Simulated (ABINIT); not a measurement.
KCl (Pm-3m), treated twice.

```xyz
2
Lattice="3.8392 0.0000 0.0000 0.0000 3.8392 0.0000 0.0000 0.0000 3.8392" Properties=species:S:1:pos:R:3 pbc="T T T"
K     0.0000    0.0000    0.0000
Cl    1.9196    1.9196    1.9196
```

The cell and positions are those that the Materials Project relaxed with its own functionals (PBE, PBE+U or r2SCAN), kept fixed. This is not the form that KCl usually takes at ambient conditions.

The first (ABINIT, G0W0 on LDA, norm-conserving files, 4×4×4 mesh, 50 bands, screening to 108.8 eV, Godby-Needs plasmon pole) moved the gap on the mesh from 4.36 eV to 7.35 eV.

Question: What gap does the second give (ABINIT, QSGW on LDA, norm-conserving files, 4×4×4 mesh, 50 bands, screening to 108.8 eV, Godby-Needs plasmon pole, carried to self-consistency)?

8.57 eV, that is +1.22 eV from the first. Updating levels and orbitals weakens the screening, and without vertex terms the gap overshoots.

The 4×4×4 mesh is coarse for this cell, which bears on the long-range parts of exchange and screening.

In the updated screening the q = 0 part is built from Kohn-Sham bands under a rigid shift, the other q from the quasiparticle levels.

Measured cost of this study's runs, whether or not they are used above (ABINIT, LDA, KCl, 2 atoms, cutoff 32 Ha), all on 4 MPI ranks of Arm Neoverse V2, shared host:

| run | k-mesh | bands | screening cutoff | frequencies | runs | wall time |
| --- | --- | --- | --- | --- | --- | --- |
| SCF | 6×6×6 | – | – | – | 1 | 6.9 s |
| states at fixed density | 4×4×4 | 54 | – | – | 1 | 12 s |
| screening | 4×4×4 | 50 | 4 Ha | plasmon pole | 1 | 6.8 s |
| G0W0 self-energy | 4×4×4 | 50 | 4 Ha | plasmon pole | 1 | 4 s |
| QSGW self-energy, one cycle | 4×4×4 | 50 | 4 Ha | plasmon pole | 8 | 52 to 56 s each |
| screening, one cycle | 4×4×4 | 50 | 4 Ha | plasmon pole | 14 | 2.9 to 6.3 s each |

Each time is that of one step. Some steps read the files of earlier runs, which need not all be listed here.

[Paths, hosts, dates, memory and timing lines, banners, echoed tables and standing remarks are left out of the program output.]

[Logs are printed without paths, hosts, clocks, repeated set-up lines and the standing remarks that a program may print on its own settings, such as how far it seeks lower states.]

[Runs of the session that timed out or met a known fault of the program may be left out.]

[Hosts, paths, dates, database ids (printed as entryN), source tags and the programs' standing remarks are cut or masked in the printed files.]

[G0W0 gaps are taken among the corrected bands and points alone; a level outside them can change the order at an edge.]

[Where the unnamed code stands beside ABINIT at settings called matched, ABINIT's density can come from a denser mesh and the files from another edition; pairs whose starting gaps differed by over 0.03 eV were left out, so agreement reads better than it is.]
